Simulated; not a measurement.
# Optical spectrum of MgH2S2 (model structure), level by level, part 2 of 2

Aim: to see which settings the spectrum of MgH2S2 (model structure) depends on, and what each costs. The structure is a model built here, which may or may not match a known phase. It was built so: All Mn replaced by Mg and O replaced by S in the P-3m1 structure of MnH2O2.

DFT, PBE, plane-wave PAW, default files, scalar-relativistic, independent-particle optical response without local fields.

So far, electronic dielectric constant ε∞, mean over x, y and z (by symmetry where fewer were run): step 3 (spectrum) 4.00.

### Step 7. Static response on the run's mesh, 4×4×3

A static field by perturbation theory: the induced potential is included, and the Born charges come with it.

This step: DFT, PBE, plane-wave PAW, default files, scalar-relativistic, static field response by perturbation theory with local fields.

input.yaml

```yaml
crystal:
  lattice:
    - [4.0031735423, 0.0, 0.0]
    - [-2.0015867712, 3.4668499834, 0.0]
    - [0.0, 0.0, 6.238163953]
  atoms:
    - { symbol: S, position: [0.6666666667, 0.3333333333, 0.8018513858] }
    - { symbol: S, position: [0.3333333333, 0.6666666667, 0.1981486142] }
    - { symbol: Mg, position: [0.0, 0.0, 0.0] }
    - { symbol: H, position: [0.6666666667, 0.3333333333, 0.5850253997] }
    - { symbol: H, position: [0.3333333333, 0.6666666667, 0.4149746003] }
kpoints:
  mp_grid: { grid: [4, 4, 3] }
scf:
  occupations: { method: fixed }
hamiltonian:
  xc: pbe
  pseudopotentials: { kind: paw }
dielectric:
  field_mesh: kpoints
```

Run with:

```
$ dft run input.yaml --threads 2 --pin off --max-ram 5120MiB --backend cpu --events-out ev --progress --plain --runs-dir out
```

Numbers of over 12 decimals in the logs are rounded to 6 here.

Output:

```text
[...]
Crystal: 5 atoms, lattice volume = 86.576 Å³
Basis set: ecut = 420 eV, 1701 PW (Γ), exchange–correlation on 54×54×90 points (8 copies of the dense FFT grid, shifted against one another)
Bands: 17, of which v1, the nominal top of the filled ones, is band 12 counted from 1 (11 counted from 0)
[...]
k-points: 17 of 48 (irreducible under 2 space group operations, time reversal used)
[...]
SCF 1 converged in 8 iterations: F = -3762.812494 eV  dr2 = 4.05e-11
[...]
DFPT response loops at Γ: preconditioner auto → Resta (q_TF=auto, 2.203 Å⁻¹)  ε∞=4.1 (no band partly filled); β = 1.00, the filter's whole step (`scf.mixing.beta` (0.50) is not read by the response loops at its default; to damp them type it under 1.00, their step now; it binds the ground state too); Broyden in place of MSR1
[...]
SCF converged after 8 iterations
Free energy (F): -3762.812494 eV
[...]
Fermi energy:    2.043326 eV
[...]
ε∞ (high-frequency dielectric tensor):
[...]
```

The job ended after 5.8 s (2 threads of Arm Neoverse V2, shared host; peak memory 0.36 GiB).

Read-outs, printed or worked out from the files:

* electronic dielectric constant ε∞, mean over x, y and z (by symmetry where fewer were run): 3.500

ε∞ with local fields:

```
3.59 0.00 0.00
0.00 3.59 0.00
0.00 0.00 3.31
```

Diagonal elements. Born, by row:

| atom | Z*xx (e) | Z*yy (e) | Z*zz (e) |
| --- | --- | --- | --- |
| S1 | -1.213 | -1.213 | -0.828 |
| S2 | -1.213 | -1.213 | -0.828 |
| Mg3 | 2.362 | 2.362 | 1.47 |
| H4 | 0.032 | 0.032 | 0.093 |
| H5 | 0.032 | 0.032 | 0.093 |

The principal values of the ε∞ with local fields are 3.31, 3.59 and 3.59.

### Step 8. Spin-orbit coupling

Does spin-orbit coupling matter here? It needs spinor wave functions, so it costs several times more.

This step: DFT, PBE, plane-wave PAW, default files, with spin-orbit coupling, independent-particle optical response without local fields.

input.yaml, the sections that differ from step 7:

```yaml
kpoints:
  mp_grid: { grid: [7, 7, 4] }
hamiltonian:
  xc: pbe
  pseudopotentials: { kind: paw_fr }
magnetization:
  noncollinear: true
  spin_orbit: true
output:
  optics:
    e_range: [0, 15]
    de: 0.05
    sigma: 0.15
    nscf_kmesh: { grid: [9, 9, 4] }
    bands: { spectra_wanted_up_to: 15 }
# crystal, scf: as in step 7
# dielectric: removed
```

Output:

```text
[...]
Crystal: 5 atoms, lattice volume = 86.576 Å³
Basis set: ecut = 420 eV, 1701 PW (Γ)
Bands: 34, of which v1, the nominal top of the filled ones, is band 24 counted from 1 (23 counted from 0)
[...]
k-points: 28 of 196
[...]
SCF 1 converged in 12 iterations: F = -3762.875266 eV  dr2 = 3.29e-13
[...]
SCF converged after 12 iterations
Magnetization: |M| = 0.0000 μB,  M = (+0.0000, +0.0000, +0.0000) μB
[...]
Free energy (F): -3762.875266 eV
[...]
Fermi energy:    2.063856 eV
[...]
(head of the table of spectra)
# eps_inf(xx yy zz) = 3.974708 3.974708 4.059299
# eps_inf_bands = all
# eps_inf_summed_bands(xx yy zz) = 3.953745 3.953745 4.043228
# eps_inf_completed(xx yy zz) = 3.974708 3.974708 4.059299
# k_sum = mesh_cells
# eps2_relative_error = 0.0014
# eps_inf_relative_error = 0.0038
# f_sum_n_eff(xx yy zz) = 14.174466 14.174466 14.696136 of n_electrons = 24.000000
# f_sum_n_eff_momentum_only(xx yy zz) = 17.260608 17.260608 17.977397
# n_bands = 78
# n_bands_set_by = photon_energy
# valid_up_to_ev = 21.553617
# evaluated_top_ev = 99.450000
# all_electron_strengths = true
# band_completion = completed
# lanczos_steps = 7
# wanted_up_to_ev = 15.000000
# change_inside_cells = 0.0002 (estimated)
```

The job ended after 5 min (2 threads; peak memory 1.8 GiB).

Numbers from this step:

```
electronic dielectric constant ε∞, mean over x, y and z (by symmetry where fewer were run)                                                          : 4.003
absorption onset, first axis (α over 10⁴ cm⁻¹, or the direct gap if that lies higher)                                                               : 3.498 eV
main peak of Im epsilon, first axis                                                                                                                 : 5.887 eV
photocurrent from vertical transitions in a film 500 nm thick on a perfect mirror (two passes), AM1.5G, no front reflection, all carriers collected : 0.4105 mA/cm²
least direct gap on the mesh                                                                                                                        : 3.498 eV
bands summed                                                                                                                                        : 78
spectra valid up to                                                                                                                                 : 21.55 eV
program's estimate of the k-sum error in Im epsilon                                                                                                 : 0.14 %
electrons in the f-sum                                                                                                                              : 14.17
```

The runs together, line E ∥ x or y. The Im ε, E ∥ x or y by photon energy; read off at these points:

| photon energy (eV) | base run | spin-orbit coupling |
| --- | --- | --- |
| 3.0 | 0 | 0 |
| 4.0 | 0.781 | 0.780 |
| 5.0 | 3.24 | 3.24 |
| 5.2 | 4.10 | 4.10 |
| 6.0 | 8.06 | 8.03 |
| 7.0 | 5.35 | 5.35 |
| 7.8 | 5.03 | 5.03 |
| 8.0 | 4.56 | 4.57 |
| 9.0 | 4.23 | 4.23 |
| 10.0 | 2.83 | 2.83 |
| 11.0 | 1.93 | 1.94 |
| 12.0 | 1.96 | 1.96 |
| 13.0 | 1.61 | 1.61 |
| 14.0 | 0.960 | 0.961 |
| 15.0 | 0.802 | 0.802 |
| 16.0 | 0.570 | - |
| 17.0 | 0.403 | - |
| 18.0 | 0.255 | - |
| 19.0 | 0.278 | - |
| 20.0 | 0.227 | - |

ε∞ stays at 4.00, the least direct gap goes from 3.53 to 3.50 eV, the onset goes from 3.53 to 3.50 eV and the main peak stays at 5.89 eV, at 8.0 times the base run's time.

### Step 9. The ladder

Missteps, static runs and runs along another axis are left out of this table.

Times are for 2 threads of Arm Neoverse V2, shared host. The series side by side:

| no. | run | electronic dielectric constant ε∞, mean over x, y and z (by symmetry where fewer were run) | absorption onset, first axis (α over 10⁴ cm⁻¹, or the direct gap if that lies higher) (eV) | main peak of Im epsilon, first axis (eV) | time | memory (GiB) |
| --- | --- | --- | --- | --- | --- | --- |
| 1 | spectrum | 4.003 | 3.527 | 5.889 | 38 s | 0.83 |
| 2 | norm-conserving files | 4.010 | 3.521 | 5.888 | 75 s | 1.3 |
| 3 | line shape, Fermi-Dirac derivative | 4.003 | 3.527 | 5.867 | 1.8 min | 0.82 |
| 4 | functional revpbe | 3.892 | 3.729 | 5.990 | 40 s | 0.84 |
| 5 | spin-orbit coupling | 4.003 | 3.498 | 5.887 | 5 min | 1.8 |

### Step 10. What came out

```yaml
electronic_dielectric_constant_eps_infinity_mean_over_x_y_and_z_by_symmetry_where_fewer_were_run_independent_particles: 4.00
absorption_onset_first_axis_alpha_over_1e4_cm_minus1_or_the_direct_gap_if_that_lies_higher: 3.53 eV
main_peak_of_im_epsilon_first_axis: 5.89 eV
photocurrent_from_vertical_transitions_in_a_film_500_nm_thick_on_a_perfect_mirror_two_passes_am1p5g_no_front_reflection_all_carriers_collected: 0.375 mA/cm²
electronic_dielectric_constant_eps_infinity_mean_over_x_y_and_z_by_symmetry_where_fewer_were_run_static_response_on_the_run_s_mesh_4x4x3: 3.50
```

In words: ε∞ moves most in “functional revpbe” (-3 %). It changes by under 1 % in “norm-conserving files”, “line shape, Fermi-Dirac derivative” and “spin-orbit coupling”. Absorption passes 10⁴ cm⁻¹ from the direct gap on, 3.53 eV, in the ultraviolet, so the visible is passed. With local fields and the functional's kernel the static response is 3.50 against 4.00 for independent particles (-13 %). Across the runs of step 9 the electronic dielectric constant ε∞, mean over x, y and z (by symmetry where fewer were run) runs from 3.89 (functional revpbe) to 4.01 (norm-conserving files), while the wall time spans a factor of 8.0. In the base spectrum excitons and phonon-assisted transitions are missing, and so are local fields; PBE gaps are as a rule too small, which pulls the onset down and ε∞ up. In the base run ε includes the program's bounded estimate of what the bands above those summed add. The cell grew by 17 % in the relaxation, which can come from the guessed start or, where layers or molecules are weakly bound, from the missing dispersion term; a larger cell lowers ε.

[Logs are printed without paths, hosts, clocks, repeated set-up lines and the standing remarks that a program may print on its own settings, such as how far it seeks lower states.]

[Hosts, paths, dates, database ids (printed as entryN), source tags and the programs' standing remarks are cut or masked in the printed files.]
